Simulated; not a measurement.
# MnGaGe: which magnetic order is lowest, part 2 of 2

A self-consistent run ends on one state, which hangs on the start. Several orders of MnGaGe are therefore started and their energies compared.

Plane-wave spin-polarised DFT; first run at PBEsol; each input names its own settings.

So far, largest site moment (μB): step 2 (start 1: ferro ++) 2.12; step 3 (run 2 (antiferro +−)) 2.49; step 4 (order 3, typed as antiferro q=(0,1/2,0) +−+−) 2.27; step 5 (order 4, typed as antiferro q=(0,1/2,1/2) +−+−) 2.25.

In doubt: warnings of the run leave room for a lower electronic state (steps 6, 7), so energies may not be the lowest and differences between runs may mislead.

**6. Run 5 (antiferro q=(1/2,1/2,1/2) +−+−)**

Level of this step: PBEsol; plane-wave spin-polarised DFT, collinear, default PAW files, self-consistent single point.

The cell is doubled to 12 atoms to hold this order.

This run holds the same structure in another cell (a 3.946 → 7.892 Å, b 7.892 → 5.580 Å, α 56.3 → 66.9°, β 90.0 → 56.3°, γ 90.0 → 45.0°).

File input.yaml:

```yaml
crystal:
  lattice:
    - [7.891914, 0.0, 0.0]
    - [3.945957, 3.945957, 0.0]
    - [3.945957, 0.0, 5.910882]
  atoms:
    - { symbol: Mn, position: [0.0, 0.0, 0.0], spin: 3.5 }
    - { symbol: Mn, position: [0.5, 0.0, 0.0], spin: -3.5 }
    - { symbol: Mn, position: [0.0, 0.5, 0.0], spin: 3.5 }
    - { symbol: Mn, position: [0.5, 0.5, 0.0], spin: -3.5 }
    - { symbol: Ga, position: [0.3981135, 0.5, 0.703773] }
    - { symbol: Ga, position: [0.8981135, 0.5, 0.703773] }
    - { symbol: Ga, position: [0.1018865, 0.0, 0.296227] }
    - { symbol: Ga, position: [0.6018865, 0.0, 0.296227] }
    - { symbol: Ge, position: [0.6095265, 0.5, 0.280947] }
    - { symbol: Ge, position: [0.1095265, 0.5, 0.280947] }
    - { symbol: Ge, position: [0.8904735, 0.0, 0.719053] }
    - { symbol: Ge, position: [0.3904735, 0.0, 0.719053] }
magnetization:
  spin_polarized: true
kpoints:
  mp_grid: { grid: [9, 9, 9] }
hamiltonian:
  xc: pbesol
scf:
  occupations: { method: fermi_dirac, width: 0.1 }
checkpoint:
  write: ground.run
  compress: false
  write_wavefunctions: false
  write_every: 100000
```

Command:

```bash
> dft run input.yaml --threads 8 --pin off --max-ram 15360MiB --backend cpu --events-out ev --progress --plain --runs-dir out
```

Numbers of over 12 decimals in the logs are rounded to 6 here.

The program printed:

```text
[...]
Crystal: 12 atoms, lattice volume = 184.072 Å³
Basis set: ecut = 420 eV, 3571 PW (Γ)
Bands: 110, of which v1, the nominal top of the filled ones, is band 84 counted from 1 (83 counted from 0)
Symmetry: 8 space group operations
[...]
k-points: 125 of 729
[...]
Starting moments: Σ|m| = 14 μB on 4 of 12 sites
[...]
Free energy (F): -47463.010922 eV
[...]
Internal energy: -47462.705052 eV  (E = F + TS)
E sigma→0 (E₀):  -47462.857987 eV
Entropy (-TS):   -0.305870 eV (-25.489 meV/atom)
Fermi energy:    13.235095 eV
[...]
[key lines of the parts left out:]
SCF converged after 15 iterations
Magnetization: 0.0000 μB (84.0000 up, 84.0000 down)
```

The job ended after 63 s (8 threads of Arm Neoverse V1, shared host; peak memory 3.3 GiB).

The run ends antiferromagnetic, with moments up to 2.10 μB, 35.9 meV an atom above the first run in free energy.

**7. Run 6 (antiferro q=(1/2,1/2,0) +−+−)**

This order needs a doubled cell of 12 atoms.

This run holds the same structure in another cell (c 7.107 → 5.911 Å, α 66.9 → 90.0°, β 56.3 → 90.0°).

input.yaml, the sections that differ from step 6:

```yaml
crystal:
  lattice:
    - [7.891914, 0.0, 0.0]
    - [3.945957, 3.945957, 0.0]
    - [0.0, 0.0, 5.910882]
  atoms:
    - { symbol: Mn, position: [0.0, 0.0, 0.0], spin: 3.5 }
    - { symbol: Mn, position: [0.5, 0.0, 0.0], spin: -3.5 }
    - { symbol: Mn, position: [0.0, 0.5, 0.0], spin: 3.5 }
    - { symbol: Mn, position: [0.5, 0.5, 0.0], spin: -3.5 }
    - { symbol: Ga, position: [0.75, 0.5, 0.703773] }
    - { symbol: Ga, position: [0.25, 0.5, 0.703773] }
    - { symbol: Ga, position: [0.25, 0.0, 0.296227] }
    - { symbol: Ga, position: [0.75, 0.0, 0.296227] }
    - { symbol: Ge, position: [0.75, 0.5, 0.280947] }
    - { symbol: Ge, position: [0.25, 0.5, 0.280947] }
    - { symbol: Ge, position: [0.25, 0.0, 0.719053] }
    - { symbol: Ge, position: [0.75, 0.0, 0.719053] }
kpoints:
  mp_grid: { grid: [5, 10, 6] }
# magnetization, hamiltonian, scf, checkpoint: as in step 6
```

The program printed:

```text
[...]
Crystal: 12 atoms, lattice volume = 184.072 Å³
Basis set: ecut = 420 eV, 3591 PW (Γ)
Bands: 110, of which v1, the nominal top of the filled ones, is band 84 counted from 1 (83 counted from 0)
Symmetry: 8 space group operations
[...]
k-points: 72 of 300
[...]
Starting moments: Σ|m| = 14 μB on 4 of 12 sites
[...]
Free energy (F): -47462.984699 eV
[...]
Internal energy: -47462.669264 eV  (E = F + TS)
E sigma→0 (E₀):  -47462.826982 eV
Entropy (-TS):   -0.315435 eV (-26.286 meV/atom)
Fermi energy:    13.260966 eV
[...]
[key lines of the parts left out:]
SCF converged after 15 iterations
Magnetization: 0.0000 μB (84.0000 up, 84.0000 down)
```

Run time: 37 s. Hardware: 8 threads; peak memory 2.4 GiB.

The run ends antiferromagnetic, with moments up to 2.08 μB, 38.0 meV an atom above the first run in free energy.

**8. Ranking**

Lowest of the starts tried; no proof of the ground state. Ranking, by row:

```csv
typed order,final state,order kept,energy over the lowest (meV an atom),energy (meV a magnetic atom),largest moment (μB),net moment (μB a cell),atoms
ferro ++,ferromagnetic,yes,0,0,2.117,4.123,6
"antiferro q=(0,1/2,0) +-+-",antiferromagnetic,yes,18.31,54.92,2.266,0,12
"antiferro q=(0,1/2,1/2) +-+-",antiferromagnetic,yes,18.79,56.37,2.245,0,12
antiferro +-,antiferromagnetic,yes,29.91,89.73,2.494,0,6
"antiferro q=(1/2,1/2,1/2) +-+-",antiferromagnetic,yes,35.85,107.6,2.098,0,12
"antiferro q=(1/2,1/2,0) +-+-",antiferromagnetic,yes,38.04,114.1,2.081,0,12
```

**9. Check by the couplings**

Couplings from a run on the lowest state (constrained moments), the nearest shells, then any above a tenth of the largest J:

```csv
pair,distance (Å),mean J (meV),range within the shell (meV)
Mn–Mn,2.79,0.684,0
Mn–Mn,3.95,5.61,0
Mn–Mn,5.58,-3.09,0
Mn–Mn,5.91,0.735,0
Mn–Mn,6.24,0.476,0
Mn–Mn,6.54,-0.0960,0
Mn–Mn,7.11,1.27,0
Mn–Mn,7.89,-0.274,0
```

With E = −Σ J e·e over ordered pairs, summed pair by pair out to 11.67 Å, the orders cost (meV a magnetic atom):

```csv
typed order,self-consistent,from the couplings
ferro ++,0.0,0.0
"antiferro q=(0,1/2,0) +-+-",54.9,15.0
"antiferro q=(0,1/2,1/2) +-+-",56.4,17.4
antiferro +-,89.7,7.5
"antiferro q=(1/2,1/2,1/2) +-+-",107.6,59.8
"antiferro q=(1/2,1/2,0) +-+-",114.1,71.0
```

**10. Results**

- lowest state found: ferromagnetic (typed ferro ++)
- largest site moment in that state: 2.12 μB
- net moment a cell in that state: 4.12 μB
- next state: antiferromagnetic, 54.9 meV a magnetic atom higher

**Reading.** Of the runs that finished, the ferromagnetic state from the start «ferro ++» lies lowest, with moments up to 2.12 μB, 55 meV a magnetic atom below the next, an antiferromagnetic state. The couplings rank the orders otherwise than the self-consistent runs; why was not tested.

To bear in mind: The k meshes of the cells are not all equivalent, which blurs small differences. Only free energies at a smearing of 0.1 eV are compared; with states at the Fermi level the differences shift at zero width. Only 6 distinct end states were reached, which is no proof of the ground state: further patterns and wavevectors are not in the ranking. The cell is a computed entry of a database, at its computed volume; whether it is the phase that this substance takes at low temperature was not checked, so the results belong to this structure alone.

[Logs and program files are shortened in this print: banners, set-up blocks, solver, clock and traceback lines can be left out without a mark of their own.]

[Logs are printed without paths, hosts, clocks, repeated set-up lines and the standing remarks that a program may print on its own settings, such as how far it seeks lower states.]

[Hosts, paths, dates, database ids (printed as entryN), source tags and the programs' standing remarks are cut or masked in the printed files.]

[Where a cell is said to come from a database of computed structures, the database is the Materials Project.]
